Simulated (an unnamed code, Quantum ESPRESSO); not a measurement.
## CsBH4 (F-43m): what goes wrong in a phonon run

What do faulty inputs do to a phonon run on CsBH4 (F-43m)?

Program: Quantum ESPRESSO 7.5. Level of theory: DFT LDA, scalar-relativistic, plane waves, PseudoDojo stringent norm-conserving pseudopotentials. Results are calculated unless marked as measured.

## 1. The structure

It takes space group F-43m (No. 216, cubic). The conventional cell has a = 7.034 Å, b = 7.034 Å, c = 7.034 Å, α = 90.00°, β = 90.00°, γ = 90.00°. Nearest to Cs lie 12 H at 2.98 Å and 6 B at 3.52 Å. Nearest to B lie 4 H at 1.23 Å and 6 Cs at 3.52 Å. Nearest to H lie 1 B at 1.23 Å and 6 H at 2.01 to 2.96 Å and 3 Cs at 2.98 Å. Farther neighbours are not listed.

Structure file:

```
Cs B H
1.0
    -3.51716    0.00000    3.51716
     0.00000    3.51716    3.51716
    -3.51716    3.51716    0.00000
Cs B H
1 1 4
Direct
  0.00000 0.00000 0.00000
  0.50000 0.50000 0.50000
  0.60106 0.60106 0.19682
  0.19682 0.60106 0.60106
  0.60106 0.19682 0.60106
  0.60106 0.60106 0.60106
```

## 2. Ground state

Perturbation theory inherits every error of the wavefunctions, so the threshold is set near the limit of the arithmetic. With a gap, occupations are fixed, which also allows the response to an electric field.

scf.in reads:

```
 &control
    calculation='scf',
    prefix='x',
    outdir='./tmp',
    pseudo_dir='./pseudo',
    tprnfor=.true.,
    tstress=.true.,
 /
 &system
    ibrav=2,
    celldm(1)=13.29292426,
    nat=6,
    ntyp=3,
    ecutwfc=68.0,
    occupations='fixed',
    nbnd=10,
 /
 &electrons
    conv_thr=1.0d-12,
    mixing_beta=0.7,
    electron_maxstep=100,
 /
ATOMIC_SPECIES
 Cs    132.9055  Cs.upf
 B      10.8100  B.upf
 H       1.0080  H.upf
ATOMIC_POSITIONS crystal
 Cs     0.000000000   0.000000000   0.000000000
 B      0.500000000   0.500000000   0.500000000
 H      0.601060446   0.601060446   0.196818663
 H      0.196818663   0.601060446   0.601060446
 H      0.601060446   0.196818663   0.601060446
 H      0.601060446   0.601060446   0.601060446
K_POINTS automatic
 6 6 6 0 0 0
```

Run with:

```
> OMP_NUM_THREADS=1 mpirun -n 4 pw.x -nk 4 -in scf.in > scf.out
```

Output:

```text
[banners, grids, parts of the stress and lines that vanish by symmetry left out]
Program PWSCF v.7.5
     bravais-lattice index     =            2
     lattice parameter (alat)  =      13.2929  a.u.
[...]
kinetic-energy cutoff     =      68.0000  Ry
     charge density cutoff     =     272.0000  Ry
     scf convergence threshold =      1.0E-12
[...]
Exchange-correlation= SLA  PW   NOGX NOGC
                           (   1   4   0   0   0   0   0)
[...]
24 Sym. Ops. (no inversion) found
[...]
number of k points=    16
[...]
End of self-consistent calculation
[...]
highest occupied, lowest unoccupied level (ev):    -0.0299    5.0488
!    total energy              =     -57.55372084 Ry
[...]
convergence has been achieved in  12 iterations
[...]
atom    1 type  1   force =     0.00000000    0.00000000    0.00000000
     atom    2 type  2   force =     0.00000000    0.00000000   -0.00000000
     atom    3 type  3   force =     0.00000226   -0.00000226    0.00000226
     atom    4 type  3   force =     0.00000226    0.00000226   -0.00000226
     atom    5 type  3   force =    -0.00000226   -0.00000226   -0.00000226
     atom    6 type  3   force =    -0.00000226    0.00000226    0.00000226
     Total force =     0.000008     Total SCF correction =     0.000000
[...]
total   stress  (Ry/bohr**3)                   (kbar)     P=       -0.46
[...]
XML data file, charge density, pseudopotentials, collected wavefunctions

   JOB DONE.
```

Run time: 6.9 s. Hardware: 4 MPI ranks of Arm Neoverse V2, shared host.

Numbers from this step:

```
volume per atom   : 14.50 Å³
pressure          : -0.04600 GPa
gap on the k-mesh : 5.079 eV
```

The cell stands at -0.046 GPa, close enough for phonons.

## 3. Zone-centre response

At q = 0 one unit cell holds all displacements; symmetry groups them into irreducible representations that are solved one by one. The response to a field gives ε∞ and the Born charges, which polar modes need.

ph.in reads:

```
phonons
 &inputph
    prefix='x',
    outdir='./tmp',
    fildyn='g.dyn',
    tr2_ph=1.0d-18,
    epsil=.true.,
 /
0.000000000 0.000000000 0.000000000
```

Run with:

```
> OMP_NUM_THREADS=1 mpirun -n 4 ph.x -nk 4 -in ph.in > ph.out
```

Output:

```text
[banners, grids, parts of the stress and lines that vanish by symmetry left out]
[banner, memory and clock lines left out]
Program PHONON v.7.5

     ./tmp/x.save/

     IMPORTANT: XC functional enforced from input :
     Exchange-correlation= PW
                           (   1   4   0   0   0   0   0)
     Any further DFT definition will be discarded
     Please, verify this is what you really want

     G-vector sticks info

     Reading collected, re-writing distributed wavefunctions in ./tmp/

     Number and degeneracy of irreps per q-point
       N         xq(1)         xq(2)         xq(3)   N irreps
       1   0.000000000   0.000000000   0.000000000       7
        1   2   3   3   3   3   3

     Calculation of q =    0.0000000   0.0000000   0.0000000

     phonons

     bravais-lattice index     =            2
     lattice parameter (alat)  =      13.2929  a.u.
     unit-cell volume          =     587.2210 (a.u.)^3
     number of atoms/cell      =            6
     number of atomic types    =            3
     kinetic-energy cut-off    =      68.0000  Ry
     charge density cut-off    =     272.0000  Ry
     convergence threshold     =      1.0E-18
     beta                      =       0.7000
     number of iterations used =            4
     Exchange-correlation= PW
                           (   1   4   0   0   0   0   0)

     celldm(1)=   13.29292  celldm(2)=    0.00000  celldm(3)=    0.00000
     celldm(4)=    0.00000  celldm(5)=    0.00000  celldm(6)=    0.00000

     crystal axes: (cart. coord. in units of alat)
               a(1) = ( -0.5000  0.0000  0.5000 )
               a(2) = (  0.0000  0.5000  0.5000 )
               a(3) = ( -0.5000  0.5000  0.0000 )

     reciprocal axes: (cart. coord. in units 2 pi/alat)
               b(1) = ( -1.0000 -1.0000  1.0000 )
               b(2) = (  1.0000  1.0000  1.0000 )
               b(3) = ( -1.0000  1.0000 -1.0000 )

     Atoms inside the unit cell:

     Cartesian axes

     site n.  atom      mass           positions (alat units)
        1  Cs    132.9055   tau(    1) = (    0.00000    0.00000    0.00000  )
        2  B      10.8100   tau(    2) = (   -0.50000    0.50000    0.50000  )
        3  H       1.0080   tau(    3) = (   -0.39894    0.39894    0.60106  )
        4  H       1.0080   tau(    4) = (   -0.39894    0.60106    0.39894  )
        5  H       1.0080   tau(    5) = (   -0.60106    0.39894    0.39894  )
        6  H       1.0080   tau(    6) = (   -0.60106    0.60106    0.60106  )

     Computing dynamical matrix for
                    q = (   0.0000000   0.0000000   0.0000000 )

     25 Sym.Ops. (with q -> -q+G )

     G cutoff = 1217.4475  (  44399 G-vectors)     FFT grid: ( 50, 50, 50)
     number of k points=    16
                       cart. coord. in units 2pi/alat
        k(    1) = (   0.0000000   0.0000000   0.0000000), wk =   0.0092593
        k(    2) = (  -0.1666667   0.1666667  -0.1666667), wk =   0.0740741
        k(    3) = (  -0.3333333   0.3333333  -0.3333333), wk =   0.0740741
        [... further k-points left out ...]

     PseudoPot. # 1 for Cs read from file:
     ./pseudo/Cs.upf
     Pseudo is Norm-conserving + core correction, Zval =  9.0

     PseudoPot. # 2 for B  read from file:
     ./pseudo/B.upf
     Pseudo is Norm-conserving + core correction, Zval =  3.0

     PseudoPot. # 3 for H  read from file:
     ./pseudo/H.upf
     Pseudo is Norm-conserving, Zval =  1.0

     Mode symmetry, T_d (-43m)  point group:

     Electric field:
     Dielectric constant
     Born effective charges as d Force / d E

     Atomic displacements:
     There are    7 irreducible representations

     Representation     1      1 modes -  To be done

     Representation     2      2 modes -  To be done

     Representation     3      3 modes -  To be done

     Representation     4      3 modes -  To be done

     Representation     5      3 modes -  To be done

     Representation     6      3 modes -  To be done

     Representation     7      3 modes -  To be done

     Alpha used in Ewald sum =   2.7000

     Electric Fields Calculation

      thresh= 1.000E-02 alpha_mix =  0.700 |ddv_scf|^2 =  3.347E-08

      [... iterations left out ...]
      thresh= 1.850E-10 alpha_mix =  0.700 |ddv_scf|^2 =  2.919E-20

     End of electric fields calculation

          Dielectric constant in cartesian axis

          (       2.599846021       0.000000000       0.000000000 )
          (       0.000000000       2.599846021       0.000000000 )
          (       0.000000000       0.000000000       2.599846021 )

          Effective charges (d Force / dE) in cartesian axis without acoustic sum rule applied (asr)

           atom    1  Cs    Mean Z*:        1.25564
      Ex  (        1.25564        0.00000        0.00000 )
      Ey  (        0.00000        1.25564       -0.00000 )
      Ez  (        0.00000       -0.00000        1.25564 )
           atom    2  B     Mean Z*:        0.10515
      Ex  (        0.10515       -0.00000        0.00000 )
      Ey  (       -0.00000        0.10515        0.00000 )
      Ez  (        0.00000        0.00000        0.10515 )
           atom    3  H     Mean Z*:       -0.34031
      Ex  (       -0.34031        0.13774       -0.13774 )
      Ey  (        0.13774       -0.34031        0.13774 )
      Ez  (       -0.13774        0.13774       -0.34031 )
           atom    4  H     Mean Z*:       -0.34031
      Ex  (       -0.34031       -0.13774        0.13774 )
      Ey  (       -0.13774       -0.34031        0.13774 )
      Ez  (        0.13774        0.13774       -0.34031 )
           atom    5  H     Mean Z*:       -0.34031
      Ex  (       -0.34031       -0.13774       -0.13774 )
      Ey  (       -0.13774       -0.34031       -0.13774 )
      Ez  (       -0.13774       -0.13774       -0.34031 )
           atom    6  H     Mean Z*:       -0.34031
      Ex  (       -0.34031        0.13774        0.13774 )
      Ey  (        0.13774       -0.34031       -0.13774 )
      Ez  (        0.13774       -0.13774       -0.34031 )

          Effective charges Sum: Mean:       -0.00044
             -0.00044        0.00000        0.00000
              0.00000       -0.00044       -0.00000
              0.00000       -0.00000       -0.00044

          Effective charges (d Force / dE) in cartesian axis with asr applied:
           atom    1  Cs    Mean Z*:        1.25571
      E*x (        1.25571        0.00000        0.00000 )
      E*y (        0.00000        1.25571       -0.00000 )
      E*z (        0.00000       -0.00000        1.25571 )
           atom    2  B     Mean Z*:        0.10522
      E*x (        0.10522       -0.00000        0.00000 )
      E*y (       -0.00000        0.10522        0.00000 )
      E*z (       -0.00000        0.00000        0.10522 )
           atom    3  H     Mean Z*:       -0.34023
      E*x (       -0.34023        0.13774       -0.13774 )
      E*y (        0.13774       -0.34023        0.13774 )
      E*z (       -0.13774        0.13774       -0.34023 )
           atom    4  H     Mean Z*:       -0.34023
      E*x (       -0.34023       -0.13774        0.13774 )
      E*y (       -0.13774       -0.34023        0.13774 )
      E*z (        0.13774        0.13774       -0.34023 )
           atom    5  H     Mean Z*:       -0.34023
[...]
atom    6  H     Mean Z*:       -0.34023
[...]
Representation #   1 mode #   1

     Self-consistent Calculation

      thresh= 1.000E-02 alpha_mix =  0.700 |ddv_scf|^2 =  3.054E-07

      [... iterations left out ...]
      thresh= 1.384E-10 alpha_mix =  0.700 |ddv_scf|^2 =  2.241E-20

     End of self-consistent calculation

     Convergence has been achieved

     Representation #   2 modes #   2   3

     Self-consistent Calculation

[...]
[... iterations left out ...]
[...]
End of self-consistent calculation

     Convergence has been achieved

     Representation #   3 modes #   4   5   6

     Self-consistent Calculation

[...]
[... iterations left out ...]
[...]
End of self-consistent calculation

     Convergence has been achieved

     Representation #   4 modes #   7   8   9

     Self-consistent Calculation

[...]
[... iterations left out ...]
[...]
End of self-consistent calculation

     Convergence has been achieved

     Representation #   5 modes #  10  11  12

     Self-consistent Calculation

[...]
[... iterations left out ...]
[...]
End of self-consistent calculation

     Convergence has been achieved

     Representation #   6 modes #  13  14  15

     Self-consistent Calculation

[...]
[... iterations left out ...]
[...]
End of self-consistent calculation

     Convergence has been achieved

     Representation #   7 modes #  16  17  18

     Self-consistent Calculation

      thresh= 1.000E-02 alpha_mix =  0.700 |ddv_scf|^2 =  9.764E-08

      [... iterations left out ...]
      thresh= 1.675E-10 alpha_mix =  0.700 |ddv_scf|^2 =  4.111E-20

     End of self-consistent calculation

     Convergence has been achieved

     Number of q in the star =    1
     List of q in the star:
          1   0.000000000   0.000000000   0.000000000

          Dielectric constant in cartesian axis

          (       2.599846021       0.000000000       0.000000000 )
          (       0.000000000       2.599846021       0.000000000 )
          (       0.000000000       0.000000000       2.599846021 )

          Effective charges (d Force / dE) in cartesian axis without acoustic sum rule applied (asr)

           atom    1  Cs    Mean Z*:        1.25564
      Ex  (        1.25564        0.00000        0.00000 )
      Ey  (        0.00000        1.25564       -0.00000 )
      Ez  (        0.00000       -0.00000        1.25564 )
           atom    2  B     Mean Z*:        0.10515
      Ex  (        0.10515       -0.00000        0.00000 )
      Ey  (       -0.00000        0.10515        0.00000 )
      Ez  (        0.00000        0.00000        0.10515 )
           atom    3  H     Mean Z*:       -0.34031
      Ex  (       -0.34031        0.13774       -0.13774 )
      Ey  (        0.13774       -0.34031        0.13774 )
      Ez  (       -0.13774        0.13774       -0.34031 )
           atom    4  H     Mean Z*:       -0.34031
      Ex  (       -0.34031       -0.13774        0.13774 )
      Ey  (       -0.13774       -0.34031        0.13774 )
      Ez  (        0.13774        0.13774       -0.34031 )
           atom    5  H     Mean Z*:       -0.34031
      Ex  (       -0.34031       -0.13774       -0.13774 )
      Ey  (       -0.13774       -0.34031       -0.13774 )
      Ez  (       -0.13774       -0.13774       -0.34031 )
           atom    6  H     Mean Z*:       -0.34031
      Ex  (       -0.34031        0.13774        0.13774 )
      Ey  (        0.13774       -0.34031       -0.13774 )
      Ez  (        0.13774       -0.13774       -0.34031 )

          Effective charges Sum: Mean:       -0.00044
             -0.00044        0.00000        0.00000
              0.00000       -0.00044       -0.00000
              0.00000       -0.00000       -0.00044

          Effective charges (d Force / dE) in cartesian axis with asr applied:
           atom    1  Cs    Mean Z*:        1.25571
[...]
atom    2  B     Mean Z*:        0.10522
[...]
atom    3  H     Mean Z*:       -0.34023
[...]
atom    4  H     Mean Z*:       -0.34023
[...]
atom    5  H     Mean Z*:       -0.34023
      E*x (       -0.34023       -0.13774       -0.13774 )
      E*y (       -0.13774       -0.34023       -0.13774 )
      E*z (       -0.13774       -0.13774       -0.34023 )
           atom    6  H     Mean Z*:       -0.34023
      E*x (       -0.34023        0.13774        0.13774 )
      E*y (        0.13774       -0.34023       -0.13774 )
      E*z (        0.13774       -0.13774       -0.34023 )

     Diagonalizing the dynamical matrix

     q = (    0.000000000   0.000000000   0.000000000 )

 **************************************************************************
     freq (    1) =       0.046603 [THz] =       1.554523 [cm-1]
     freq (    2) =       0.046603 [THz] =       1.554523 [cm-1]
     freq (    3) =       0.046603 [THz] =       1.554523 [cm-1]
     freq (    4) =       5.376216 [THz] =     179.331277 [cm-1]
     freq (    5) =       5.376216 [THz] =     179.331277 [cm-1]
     freq (    6) =       5.376216 [THz] =     179.331277 [cm-1]
     freq (    7) =      10.599680 [THz] =     353.567252 [cm-1]
     freq (    8) =      10.599680 [THz] =     353.567252 [cm-1]
     freq (    9) =      10.599680 [THz] =     353.567252 [cm-1]
     freq (   10) =      31.437095 [THz] =    1048.628603 [cm-1]
     freq (   11) =      31.437095 [THz] =    1048.628603 [cm-1]
     freq (   12) =      31.437095 [THz] =    1048.628603 [cm-1]
     freq (   13) =      35.032358 [THz] =    1168.553664 [cm-1]
     freq (   14) =      35.032358 [THz] =    1168.553664 [cm-1]
     freq (   15) =      68.189886 [THz] =    2274.569758 [cm-1]
     freq (   16) =      70.116504 [THz] =    2338.834814 [cm-1]
     freq (   17) =      70.116504 [THz] =    2338.834814 [cm-1]
     freq (   18) =      70.116504 [THz] =    2338.834814 [cm-1]
 **************************************************************************

     Mode symmetry, T_d (-43m)  point group:

     freq (   1-   3) =          1.6  [cm-1]   --> T_2  G_15 P_4   I+R
     freq (   4-   6) =        179.3  [cm-1]   --> T_2  G_15 P_4   I+R
     freq (   7-   9) =        353.6  [cm-1]   --> T_1  G_25 P_5
     freq (  10-  12) =       1048.6  [cm-1]   --> T_2  G_15 P_4   I+R
     freq (  13-  14) =       1168.6  [cm-1]   --> E    G_12 P_3   R
     freq (  15-  15) =       2274.6  [cm-1]   --> A_1  G_1  P_1   R
     freq (  16-  18) =       2338.8  [cm-1]   --> T_2  G_15 P_4   I+R
```

The job ended after 3.2 min (4 MPI ranks; 13 min of CPU time).

Read from the output:

```yaml
miss_of_the_charge_sum_rule: 4.50e-4 e
largest_acoustic_frequency_at_the_zone_centre_before_the_sum_rule: 1.55 cm⁻¹
highest_optical_zone_centre_mode_no_lo_to_term: 2339 cm⁻¹
lowest_optical_zone_centre_mode: 179.3 cm⁻¹
mean_high_frequency_dielectric_constant: 2.600
largest_born_charge_in_size_third_of_the_trace: 1.256 e
```

Optical modes; normalised displacements of the dynamical-matrix file. Modes at Γ, with each element's share of the kinetic energy:

```
mode  frequency (cm⁻¹)  symmetry  Cs %  B %  H %
   1             179.3        T2    10   67   23
   2             179.3        T2    10   67   23
   3             179.3        T2    10   67   23
   4             353.6        T1     0    0  100
   5             353.6        T1     0    0  100
   6             353.6        T1     0    0  100
   7            1048.6        T2     0   15   85
   8            1048.6        T2     0   15   85
   9            1048.6        T2     0   15   85
  10            1168.6         E     0    0  100
  11            1168.6         E     0    0  100
  12            2274.6        A1     0    0  100
  13            2338.8        T2     0   10   90
  14            2338.8        T2     0   10   90
  15            2338.8        T2     0   10   90
```

Displacements in mode 3 (179.3 cm⁻¹), the largest set to 1:
```
Cs1 -0.03  0.01 -0.11
B2   0.24 -0.07  1.00
H3   0.26 -0.10  0.96
H4   0.21 -0.09  0.94
H5   0.25 -0.04  0.95
H6   0.21 -0.05  0.94
```

Displacements in mode 14 (2338.8 cm⁻¹), the largest set to 1:
```
Cs1  0.00  0.00  0.00
B2  -0.18 -0.12 -0.04
H3   0.25 -0.33  0.28
H4   0.71  0.73 -0.77
H5   0.96  0.98  1.00
H6   0.00 -0.08 -0.05
```

Born charge (rows field, columns displacement), before the sum rule (e), principal values of the symmetric part by kind of site:

```
atom  atoms with these values    low  middle   high   mean
 Cs1                        1   1.26    1.26   1.26   1.26
  B2                        1   0.11    0.11   0.11   0.11
  H3                        4  -0.62   -0.20  -0.20  -0.34
```

In full for H3:

```
-0.34  0.14 -0.14
 0.14 -0.34  0.14
-0.14  0.14 -0.34
```

High-frequency dielectric tensor:

```
2.60 0.00 0.00
0.00 2.60 0.00
0.00 0.00 2.60
```

The acoustic modes at Γ come out as far as 1.6 cm⁻¹ from zero, where they should vanish, a small numerical error; the Born charges miss their sum rule by 4.5e-4 e, which is good.

(Part 1 of 2 ends here.)

[Host names and launcher messages were left out of these logs when they were recorded.]

[Logs are printed without paths, hosts, clocks, repeated set-up lines and the standing remarks that a program may print on its own settings, such as how far it seeks lower states.]

[Hosts, paths, dates, database ids (printed as entryN), source tags and the programs' standing remarks are cut or masked in the printed files.]
